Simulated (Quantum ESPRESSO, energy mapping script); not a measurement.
**FeSb: J from the energies of magnetic orders**

How strongly do the moments of FeSb couple under LDA, QE, GBRV? The plan is to run several orders and fit a Heisenberg model.

Calculated with Quantum ESPRESSO 7.5; LDA; plane waves, collinear spin, no spin–orbit coupling.

The database entry behind the starting cell differs from later determinations by our own check (0.1 to 0.3 % short, probably kX units), so it need not match the best structure at ambient conditions.

### Step 1. The starting structure

The structure is hexagonal, space group P6_3/mmc (No. 194). Conventional cell: a = 4.060 Å, b = 4.060 Å, c = 5.130 Å, α = 90.00°, β = 90.00°, γ = 120.00°. Nearest to Fe lie 2 Fe at 2.56 Å and 6 Sb at 2.67 Å. Sb has 6 Fe at 2.67 Å nearest. Farther neighbours are not listed.

No correction acts on the open shell here, which makes this the cheap baseline. These runs use Quantum ESPRESSO.

### Step 2. Parallel start in cell A (4 atoms)

The parallel order is the zero of energy for this cell and mesh.

The potential files are GBRV's for LDA; pw.x takes the functional from them.

Input file pw.in:

```
&control
  calculation = 'scf'
  prefix = 'pw'
  outdir = './tmp/'
  pseudo_dir = './pseudo/'
  verbosity = 'low'
/
&system
  ibrav = 0
  nat = 4
  ntyp = 2
  ecutwfc = 45
  ecutrho = 360
  nbnd = 47
  occupations = 'smearing'
  smearing = 'fd'
  degauss = 0.00734986
  nspin = 2
  starting_magnetization(1) = 0.1750
/
&electrons
  conv_thr = 1.0e-08
  electron_maxstep = 120
  mixing_beta = 0.3
  mixing_mode = 'plain'
/
ATOMIC_SPECIES
  Fe 55.8450 Fe.upf
  Sb 121.7600 Sb.upf
CELL_PARAMETERS angstrom
  4.06000000 0.00000000 0.00000000
  -2.03000000 3.51606314 0.00000000
  0.00000000 0.00000000 5.13000000
ATOMIC_POSITIONS crystal
  Fe 0.00000000 0.00000000 0.00000000
  Fe 0.00000000 0.00000000 0.50000000
  Sb 0.33333333 0.66666667 0.25000000
  Sb 0.66666667 0.33333333 0.75000000
K_POINTS automatic
  10 10 7 0 0 0
```

Run with:

```console
OMP_NUM_THREADS=1 mpirun -n 4 pw.x -nk 4 -in pw.in > pw.out
```

What it wrote:

```text
Program PWSCF v.7.5 starts
[...]
unit-cell volume          =     494.1931 (a.u.)^3
     number of atoms/cell      =            4
[...]
number of electrons       =        62.00
     number of Kohn-Sham states=           47
     kinetic-energy cutoff     =      45.0000  Ry
     charge density cutoff     =     360.0000  Ry
     scf convergence threshold =      1.0E-08
[...]
Exchange-correlation=  SLA  PZ   NOGX NOGC
[...]
atomic species   magnetization
[...]
24 Sym. Ops., with inversion, found (12 have fractional translation)
[...]
number of k points=    56  Fermi-Dirac smearing, width (Ry)=  0.0073
[...]
iteration #  1     ecut=    45.00 Ry     beta= 0.30
[...]
total energy              =    -867.95776711 Ry
     estimated scf accuracy    <       8.48867851 Ry
     total magnetization       =     3.32 Bohr mag/cell
     absolute magnetization    =     3.86 Bohr mag/cell
     iteration #  2     ecut=    45.00 Ry     beta= 0.30
[...]
total energy              =    -868.40318587 Ry
     estimated scf accuracy    <      11.66233731 Ry
     total magnetization       =     0.65 Bohr mag/cell
     absolute magnetization    =     1.26 Bohr mag/cell
     iteration #  3     ecut=    45.00 Ry     beta= 0.30
[...]
total energy              =    -869.63182092 Ry
     estimated scf accuracy    <       0.74000581 Ry
     total magnetization       =     3.52 Bohr mag/cell
     absolute magnetization    =     4.04 Bohr mag/cell
[...]
total energy              =    -869.75000721 Ry
     estimated scf accuracy    <       0.00002986 Ry
     total magnetization       =     3.01 Bohr mag/cell
     absolute magnetization    =     3.53 Bohr mag/cell
     iteration # 11     ecut=    45.00 Ry     beta= 0.30
[...]
total energy              =    -869.75004972 Ry
     estimated scf accuracy    <       0.00000337 Ry
     total magnetization       =     2.96 Bohr mag/cell
     absolute magnetization    =     3.47 Bohr mag/cell
     iteration # 12     ecut=    45.00 Ry     beta= 0.30
```

Wall time 62 s (4 MPI ranks of Arm Neoverse V2, shared host); peak memory 0.7 GiB.

The run was stopped unfinished when the time set aside for it ran out, so what it printed is not taken as a result.

### Step 3. Parallel start in cell B (8 atoms)

The parallel order again, as the reference for this cell.

Input file pw.in:

```
&control
  calculation = 'scf'
  prefix = 'pw'
  outdir = './tmp/'
  pseudo_dir = './pseudo/'
  verbosity = 'low'
/
&system
  ibrav = 0
  nat = 8
  ntyp = 2
  ecutwfc = 45
  ecutrho = 360
  nbnd = 89
  occupations = 'smearing'
  smearing = 'fd'
  degauss = 0.00734986
  nspin = 2
  starting_magnetization(1) = 0.1750
/
&electrons
  conv_thr = 2.0e-08
  electron_maxstep = 120
  mixing_beta = 0.3
  mixing_mode = 'plain'
/
ATOMIC_SPECIES
  Fe 55.8450 Fe.upf
  Sb 121.7600 Sb.upf
CELL_PARAMETERS angstrom
  4.06000000 0.00000000 0.00000000
  2.03000000 -3.51606314 -5.13000000
  2.03000000 3.51606314 -5.13000000
ATOMIC_POSITIONS crystal
  Fe 0.00000000 0.00000000 0.00000000
  Fe 0.50000000 0.50000000 0.50000000
  Fe 0.25000000 0.75000000 0.75000000
  Fe 0.75000000 0.25000000 0.25000000
  Sb 0.12500000 0.54166667 0.20833333
  Sb 0.62500000 0.04166667 0.70833333
  Sb 0.87500000 0.45833333 0.79166667
  Sb 0.37500000 0.95833333 0.29166667
K_POINTS automatic
  10 10 10 0 0 0
```

What it wrote:

```text
Program PWSCF v.7.5 starts
[...]
unit-cell volume          =     988.3862 (a.u.)^3
     number of atoms/cell      =            8
[...]
number of electrons       =       124.00
     number of Kohn-Sham states=           89
     kinetic-energy cutoff     =      45.0000  Ry
     charge density cutoff     =     360.0000  Ry
     scf convergence threshold =      2.0E-08
[...]
Exchange-correlation=  SLA  PZ   NOGX NOGC
[...]
atomic species   magnetization
[...]
4 Sym. Ops., with inversion, found
[...]
number of k points=   282  Fermi-Dirac smearing, width (Ry)=  0.0073
[...]
iteration #  1     ecut=    45.00 Ry     beta= 0.30
```

The job ended after 62 s (4 MPI ranks; peak memory 4.5 GiB).

The run was stopped unfinished when the time set aside for it ran out, so what it printed is not taken as a result.

### Step 4. Order 3: parallel, cell C of 8 atoms

A new cell needs its own zero of energy.

Input file pw.in:

```
&control
  calculation = 'scf'
  prefix = 'pw'
  outdir = './tmp/'
  pseudo_dir = './pseudo/'
  verbosity = 'low'
/
&system
  ibrav = 0
  nat = 8
  ntyp = 2
  ecutwfc = 45
  ecutrho = 360
  nbnd = 89
  occupations = 'smearing'
  smearing = 'fd'
  degauss = 0.00734986
  nspin = 2
  starting_magnetization(1) = 0.1750
/
&electrons
  conv_thr = 2.0e-08
  electron_maxstep = 120
  mixing_beta = 0.3
  mixing_mode = 'plain'
/
ATOMIC_SPECIES
  Fe 55.8450 Fe.upf
  Sb 121.7600 Sb.upf
CELL_PARAMETERS angstrom
  -4.06000000 0.00000000 0.00000000
  0.00000000 0.00000000 -5.13000000
  0.00000000 -7.03212628 0.00000000
ATOMIC_POSITIONS crystal
  Fe 0.50000000 0.00000000 0.50000000
  Fe 0.00000000 0.00000000 0.00000000
  Fe 0.50000000 0.50000000 0.50000000
  Fe 0.00000000 0.50000000 0.00000000
  Sb 0.50000000 0.75000000 0.16666667
  Sb 0.00000000 0.75000000 0.66666667
  Sb 0.00000000 0.25000000 0.33333333
  Sb 0.50000000 0.25000000 0.83333333
K_POINTS automatic
  9 7 5 0 0 0
```

What it wrote:

```text
Program PWSCF v.7.5 starts
[...]
unit-cell volume          =     988.3862 (a.u.)^3
     number of atoms/cell      =            8
[...]
number of electrons       =       124.00
     number of Kohn-Sham states=           89
     kinetic-energy cutoff     =      45.0000  Ry
     charge density cutoff     =     360.0000  Ry
     scf convergence threshold =      2.0E-08
[...]
Exchange-correlation=  SLA  PZ   NOGX NOGC
[...]
atomic species   magnetization
[...]
4 Sym. Ops., with inversion, found
[...]
number of k points=    90  Fermi-Dirac smearing, width (Ry)=  0.0073
[...]
iteration #  1     ecut=    45.00 Ry     beta= 0.30
```

It took 62 s on 4 MPI ranks; peak memory 1.8 GiB.

The run was stopped unfinished when the time set aside for it ran out, so what it printed is not taken as a result.

### Step 5. The fit

Each energy difference is a sum of couplings weighted by the pairs that the order reverses. A few near shells are fitted to the differences by least squares. Energies are those extrapolated to zero occupation width, not the free energies F.

No pair of orders in one cell converged with its signs kept, so no coupling can be fitted.

### Step 6. Outcome

- couplings: not obtained

In words: The runs did not converge or finish, so there are no energies to compare.

[Logs and program files are shortened in this print: banners, set-up blocks, solver, clock and traceback lines can be left out without a mark of their own.]

[Logs are printed without paths, hosts, clocks, repeated set-up lines and the standing remarks that a program may print on its own settings, such as how far it seeks lower states.]

[Hosts, paths, dates, database ids (printed as entryN), source tags and the programs' standing remarks are cut or masked in the printed files.]

[Where a cell is said to come from a database of computed structures, the database is the Materials Project.]
